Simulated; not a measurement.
# Formation energy and levels of the substitutional impurity Hf_Sr in SrO (Fm-3m)

Aim: at which Fermi levels does Hf_Sr in SrO (Fm-3m) change its charge? The model is a cell of 54 host atoms with 1 Sr taken out and 1 Hf put in.

Calculated with an electronic-structure code; place-levels on r2SCAN runs: charge-transition levels and formation energies with image-charge correction and potential alignment at the atomic sites; PAW set soft_1.

**1. The starting structure**

The cell holds 54 atoms: 26 Sr, 27 O and 1 Hf. Cell: a = 10.947 Å, b = 10.947 Å, c = 10.947 Å, α = 60.0°, β = 60.0°, γ = 60.0°. It derives from SrO (space group Fm-3m). Nearest the centre at fractional (0.500, 0.500, 0.500): Hf27 at 0.00 Å, O30 at 2.58 Å, O36 at 2.58 Å, O52 at 2.58 Å, O48 at 2.58 Å, O46 at 2.58 Å, O34 at 2.58 Å, Sr11 at 3.65 Å.

Structure file:

```xyz
54
Lattice="0.0000 7.7404 7.7404 7.7404 0.0000 7.7404 7.7404 7.7404 0.0000" Properties=species:S:1:pos:R:3 pbc="T T T"
Sr    2.5801    2.5801    2.5801
O     0.0000    0.0000    0.0000
Sr    5.1603    5.1603    2.5801
O     2.5801    2.5801    0.0000
Sr    7.7404    7.7404    2.5801
O     5.1603    5.1603    0.0000
Sr    5.1603    2.5801    5.1603
O     2.5801    0.0000    2.5801
Sr    7.7404    5.1603    5.1603
O     5.1603    2.5801    2.5801
Sr   10.3205    7.7404    5.1603
O     7.7404    5.1603    2.5801
Sr    7.7404    2.5801    7.7404
O     5.1603    0.0000    5.1603
Sr   10.3205    5.1603    7.7404
O     7.7404    2.5801    5.1603
Sr   12.9007    7.7404    7.7404
O    10.3205    5.1603    5.1603
Sr    2.5801    5.1603    5.1603
O     0.0000    2.5801    2.5801
Sr    5.1603    7.7404    5.1603
O     2.5801    5.1603    2.5801
Sr    7.7404   10.3205    5.1603
O     5.1603    7.7404    2.5801
Sr    5.1603    5.1603    7.7404
O     2.5801    2.5801    5.1603
Hf    7.7404    7.7404    7.7404
O     5.1603    5.1603    5.1603
Sr   10.3205   10.3205    7.7404
O     7.7404    7.7404    5.1603
Sr    7.7404    5.1603   10.3205
O     5.1603    2.5801    7.7404
Sr   10.3205    7.7404   10.3205
O     7.7404    5.1603    7.7404
Sr   12.9007   10.3205   10.3205
O    10.3205    7.7404    7.7404
Sr    2.5801    7.7404    7.7404
O     0.0000    5.1603    5.1603
Sr    5.1603   10.3205    7.7404
O     2.5801    7.7404    5.1603
Sr    7.7404   12.9007    7.7404
O     5.1603   10.3205    5.1603
Sr    5.1603    7.7404   10.3205
O     2.5801    5.1603    7.7404
Sr    7.7404   10.3205   10.3205
O     5.1603    7.7404    7.7404
Sr   10.3205   12.9007   10.3205
O     7.7404   10.3205    7.7404
Sr    7.7404    7.7404   12.9007
O     5.1603    5.1603   10.3205
Sr   10.3205   10.3205   12.9007
O     7.7404    7.7404   10.3205
Sr   12.9007   12.9007   12.9007
O    10.3205   10.3205   10.3205
```

Screening for the image-charge correction: ε∞ = 3.86, ε0 = 21.43, computed on the host (DFPT, PBEsol, on the r2SCAN cell), and a cell off the functional's own equilibrium shifts the ionic part.

The cell's shortest repeat is 10.9 Å.

**2. What was run first**

A transition level is the Fermi level at which two charge states cost the same, so each charge needs its own total energy, at its own relaxed structure.

Random displacements of about 0.05 Å break the site symmetry at the start, so that the relaxation can reach a distorted minimum if there is one. Forces are taken at one point at (¼, ¼, ¼). The cell holds 1 electron more than the neutral one, with a uniform background that keeps it neutral on the whole. The electron count is odd, so at least one spin is unpaired; this run locks the moment at 1 μB.

The sampling was tested on the host first: at the k-points planned (1x1x1 shifted 0.25 0.25 0.25) its energy lies 0.003 eV an atom from the dense-mesh value, under the bound of 0.02 eV set for this test; that bounds the host's error, not the defect's.

One state's input; the others differ in charge, spin, start and seed, and in occupations where the table says so.

File qm1_M1.relax/input.yaml:

```yaml
crystal:
  lattice:
    - [0.0, 2.58013597, 2.58013597]
    - [2.58013597, 0.0, 2.58013597]
    - [2.58013597, 2.58013597, 0.0]
  atoms:
    - { symbol: Sr, position: [0.5, 0.5, 0.5] }
    - { symbol: O, position: [0.0, 0.0, 0.0] }
  supercell: [3, 3, 3]
  defects: [{ substitution: { at: 26, symbol: Hf } }]
total_charge: -1
basis:
  ecutwfc: 500
  xc_grid: 2
hamiltonian:
  xc: r2scan
  pseudopotentials: { kind: paw, paw: { folder: soft_1 } }
kpoints:
  mp_grid: { grid: [1, 1, 1], shift: [0.25, 0.25, 0.25] }
magnetization:
  spin_polarized: true
  initial_magnetization: 1
  spin_locking: { lock_magnetization: hard }
scf:
  occupations: { method: fixed }
  max_iter: 100
output:
  forces: true
  charged_corrections: { epsilon: 3.86, static_epsilon: 21.43 }
relax:
  f_tol: 0.02
  max_steps: 80
  random_displacement: { amplitude: 0.05, seed: 6688 }
checkpoint:
  write: "../qm1_M1.relax.run"
  compress: false
  write_wavefunctions: true
  write_every: 100000
```

Command:

```bash
$ dft run input.yaml --threads 4 --pin off --max-ram 15073MiB --backend cpu --events-out ev --progress --plain --runs-dir out
```

Defect states can disperse in a cell of this size, so the energy is taken again at a 2×2×2 shifted mesh, on the relaxed structure.

The run of this state that the levels use, under r2SCAN:

File qm1_M1.point/input.yaml:

```yaml
crystal:
  checkpoint: "../qm1_M1.relax.run"
  host: checkpoint
total_charge: -1
basis:
  ecutwfc: 500
  xc_grid: 2
hamiltonian:
  xc: r2scan
  pseudopotentials: { kind: paw, paw: { folder: soft_1 } }
kpoints:
  mp_grid: { grid: [2, 2, 2], shift: [0.5, 0.5, 0.5] }
magnetization:
  spin_polarized: true
  initial_magnetization: 1
  spin_locking: { lock_magnetization: hard }
scf:
  occupations: { method: fermi_dirac, width: 0.01 }
  max_iter: 100
output:
  forces: true
  eigenvalues: true
  charged_corrections:
    epsilon: 3.86
    static_epsilon: 21.43
    defect_position: [0.5, 0.5, 0.5]
  eigenstates: { localisation: true }
  populations: true
  efg: {}
checkpoint:
  read: "../qm1_M1.relax.run"
  write: "../qm1_M1.point.run"
  compress: false
  write_wavefunctions: false
  write_every: 100000
```

Relaxations under r2SCAN at one point at (¼, ¼, ¼); times on 4 threads of Intel Xeon 6975P-C (Granite Rapids), shared host:

```
charge  moment (μB)  occupations    outcome  steps  largest displacement against the far atoms (Å)     time
    −1            1        fixed  converged     11                                            0.41  7.9 min
     0            0        fixed  converged     16                                            0.41  4.9 min
    +1            1        fixed  converged     12                                            0.41  7.9 min
    +2            0        fixed  converged      6                                            0.41  1.8 min
     0            2        fixed  converged      9                                            0.40  6.1 min
```

Single points under r2SCAN at a 2×2×2 shifted mesh; times on 4 threads of Intel Xeon 6975P-C (Granite Rapids), shared host:

```
charge  moment (μB)  occupations    outcome     time
    −1            1  fermi-dirac  converged  3.8 min
     0            0  fermi-dirac  converged     85 s
    +1            1  fermi-dirac  converged  3.3 min
    +2            0  fermi-dirac  converged     69 s
     0            2  fermi-dirac  converged  3.6 min
```

Distances (Å) from Hf27 to the nearest atoms after relaxation with r2SCAN:

```
charge  moment (μB)      1.      2.      3.      4.      5.      6.
    −1            1  O 2.18  O 2.18  O 2.18  O 2.18  O 2.18  O 2.18
     0            0  O 2.17  O 2.17  O 2.18  O 2.18  O 2.18  O 2.18
     0            2  O 2.18  O 2.18  O 2.18  O 2.18  O 2.18  O 2.18
    +1            1  O 2.17  O 2.17  O 2.17  O 2.17  O 2.17  O 2.18
    +2            0  O 2.17  O 2.17  O 2.17  O 2.17  O 2.17  O 2.17
```

**3. place-levels, r2SCAN**

A charged cell interacts with its images and the background, and its potential has another zero than the host's. place-levels removes the first by a point-charge model, screened by the static dielectric constant since the ions have relaxed around the charge, and the second by comparing potentials at atoms far from the defect.

The host is a run of the defect-free crystal in the same cutoffs, grids and k-points, so that basis and sampling errors cancel in part in the differences. Its band edges come from a run of the primitive cell that searches the zone for them. Chemical potentials are energies per atom of Sr (fcc) and Hf (hcp), run with the same functional and cutoff.

File levels.point.yaml:

```yaml
host:
  run: host.point.run
  levels_from: { run: edges.point.run }
states: [qm1_M1.point.run, q0.point.run, qp1_M1.point.run, qp2.point.run, q0_M2.point.run]
geometry_from:
  qm1_M1.point.run: qm1_M1.relax.run
  q0.point.run: q0.relax.run
  qp1_M1.point.run: qp1_M1.relax.run
  qp2.point.run: qp2.relax.run
  q0_M2.point.run: q0_M2.relax.run
chemical_potentials:
  Sr:
    energy: -3555.131429
    dataset: "<sha256 of the dataset>"
  Hf:
    energy: -15733.791958
    dataset: "<sha256 of the dataset>"
epsilon: 3.86
static_epsilon: 21.43
vertical:
  - { from: qm1_M1.point.run, to: qm1_M1.point_neutral.run }
  - { from: qp1_M1.point.run, to: qp1_M1.point_neutral.run }
  - { from: qp2.point.run, to: qp2.point_neutral.run }
```

Command:

```bash
$ dft place-levels levels.point.yaml -- --threads 4 --pin off --max-ram 15073MiB
```

Numbers of over 12 decimals in the logs are rounded to 6 here.

Log:

```text
[... repeated set-up lines and file paths are left out, and long positions are rounded to six places ...]
(+2/+1) 3.744 eV above the valence edge, 0.055 eV under the conduction edge
(+1/0) 3.855 eV above the valence edge (+3.924 eV without the band-filling correction), in the conduction band; not on the lower envelope
(0/-1) 3.799 eV above the valence edge (+4.372 eV without the band-filling correction), 0.000 eV under the conduction edge; not on the lower envelope
(+1/-1) 3.827 eV above the valence edge (+4.148 eV without the band-filling correction), in the conduction band: charges between them are lowest nowhere
formation energy of charge +2: -5.860 eV with the Fermi level at the valence edge
formation energy of charge +1: -2.116 eV with the Fermi level at the valence edge
formation energy of charge 0: +1.739 eV with the Fermi level at the valence edge
formation energy of charge -1: +5.538 eV with the Fermi level at the valence edge
vertical -1 to 0: no energy, since no alignment is typed
  the change from vertical[0].from (qm1_M1.point.run) to vertical[0].to (qm1_M1.point_neutral.run): by its potential at epsilon 3.86 it stands at 0.999 0.001 0.000, with an rms radius of about 6.1 Å (3.5 3.6 3.5 Å across the planes of the cell's vectors); [...]
vertical +1 to 0: no energy, since no alignment is typed
  the change from vertical[1].from (qp1_M1.point.run) to vertical[1].to (qp1_M1.point_neutral.run): by its potential at epsilon 3.86 it stands at 0.997 0.003 1.000, with an rms radius of about 6.4 Å (3.7 3.7 3.7 Å across the planes of the cell's vectors); [...]
vertical +2 to 0: no energy, since no alignment is typed
  the change from vertical[2].from (qp2.point.run) to vertical[2].to (qp2.point_neutral.run): by its potential at epsilon 3.86 it stands at 1.000 1.000 0.999, with an rms radius of about 6.3 Å (3.7 3.6 3.7 Å across the planes of the cell's vectors); [...]
  edges by r2scan of host.levels_from (edges.point.run), its mesh sampled to repeats of 32.84 Å (the valence edge +0.086 eV and the conduction edge -0.223 eV from those of the host's own run), gap 3.799 eV; the host is sampled to repeats of 21.89 Å
  the defect's cells are sampled to repeats of 21.89 Å, like sampling
  charge +2: -123630.4990 eV with its correction of +0.681 eV, at epsilon 21.43, aligned at sites: +0.1416 eV, mean over 21 atomic sites at or beyond 5.47 Å from the defect at [0.5000, 0.5000, 0.5000], with -0.000000 for the charge's moments and without [...]
  charge +1: -123619.2396 eV with its correction of +0.255 eV, at epsilon 21.43, aligned at sites: +0.1553 eV, mean over 21 atomic sites at or beyond 5.47 Å from the defect at [0.5000, 0.5000, 0.5000], with +0.000000 for the charge's moments and without [...]
  states[2] (qp1_M1.point.run): levels filled in part (TS 0.002 eV): its energy is of no whole electron's
  charge 0: +0.000 eV for its dipole among its images, +0.000 omitted
  states[1] (q0.point.run): levels filled in part (TS 0.002 eV): its energy is of no whole electron's
  charge -1: -123595.9123 eV with its correction of -0.086 eV, at epsilon 21.43, aligned at sites: +0.1850 eV, mean over 21 atomic sites at or beyond 5.47 Å from the defect at [0.5000, 0.5000, 0.5000], with -0.000000 for the charge's moments and without [...]
  states[0] (qm1_M1.point.run): levels filled in part (TS 0.009 eV): its energy is of no whole electron's
  charge 0: states[4] (q0_M2.point.run) stands 0.288 eV higher, with a moment of 2.00 μB against 0.00
  states[4] (q0_M2.point.run): levels filled in part (TS 0.006 eV): its energy is of no whole electron's
  of states[3] (qp2.point.run): how wide its charge is, is not read beside other atoms or cores, and a band state would take no correction. [...]
  of states[2] (qp1_M1.point.run): how wide its charge is, is not read beside other atoms or cores, and a band state would take no correction. [...]
  of states[1] (q0.point.run): a band-filling correction moves a carrier to the host's band edge, which changes its energy by -0.069 eV; [...]
  of states[0] (qm1_M1.point.run): how wide its charge is, is not read beside other atoms or cores, and a band state would take no correction. [...]
  of states[4] (q0_M2.point.run): its alignment with the host at atomic sites is doubtful: the cell is too small to show whether the defect's potential has decayed: take a larger one; [...]
  vertical[0].from (qm1_M1.point.run): levels filled in part (TS 0.009 eV): its energy is of no whole electron's
  of vertical[0].from (qm1_M1.point.run): its moments are held at its close (magnetization.spin_locking), by a field of 0.165 eV a Bohr magneton, and its energy and levels are of the state that this holds: a run that lets them go can end lower; [...]
  vertical[0].to (qm1_M1.point_neutral.run): levels filled in part (TS 0.006 eV): its energy is of no whole electron's
  vertical[1].from (qp1_M1.point.run): levels filled in part (TS 0.002 eV): its energy is of no whole electron's
  of vertical[1].from (qp1_M1.point.run): its moments are held at its close (magnetization.spin_locking), by a field of 0.077 eV a Bohr magneton, and its energy and levels are of the state that this holds: a run that lets them go can end lower; [...]
  vertical[1].to (qp1_M1.point_neutral.run): levels filled in part (TS 0.005 eV): its energy is of no whole electron's
  of vertical[2].from (qp2.point.run): it parts from the run at its places by a charge that spreads by about 3.7 Å along one vector (1.5 Å or more is wide), by its potential at epsilon 3.86, taken for that of held ions (one typed too small widens it), where [...]
  vertical[2].to (qp2.point_neutral.run): levels filled in part (TS 0.007 eV): its energy is of no whole electron's
```

It took 0.46 s on 4 threads of Intel Xeon 6975P-C (Granite Rapids), shared host.

(Part 1 of 2 ends here.)

[Logs are printed without paths, hosts, clocks, repeated set-up lines and the standing remarks that a program may print on its own settings, such as how far it seeks lower states.]

[Hosts, paths, dates, database ids (printed as entryN), source tags and the programs' standing remarks are cut or masked in the printed files.]

[Where a table of states has a column of steps, it counts the stored structures, which are thinned; the runs took as many ionic steps or more.]

[A defect's name tells the site on which it was built; relaxed atoms can leave that site.]

[For some hosts the program warned that the k-mesh of the response run may be too coarse for force constants and the static dielectric constant; such warnings are not shown here.]
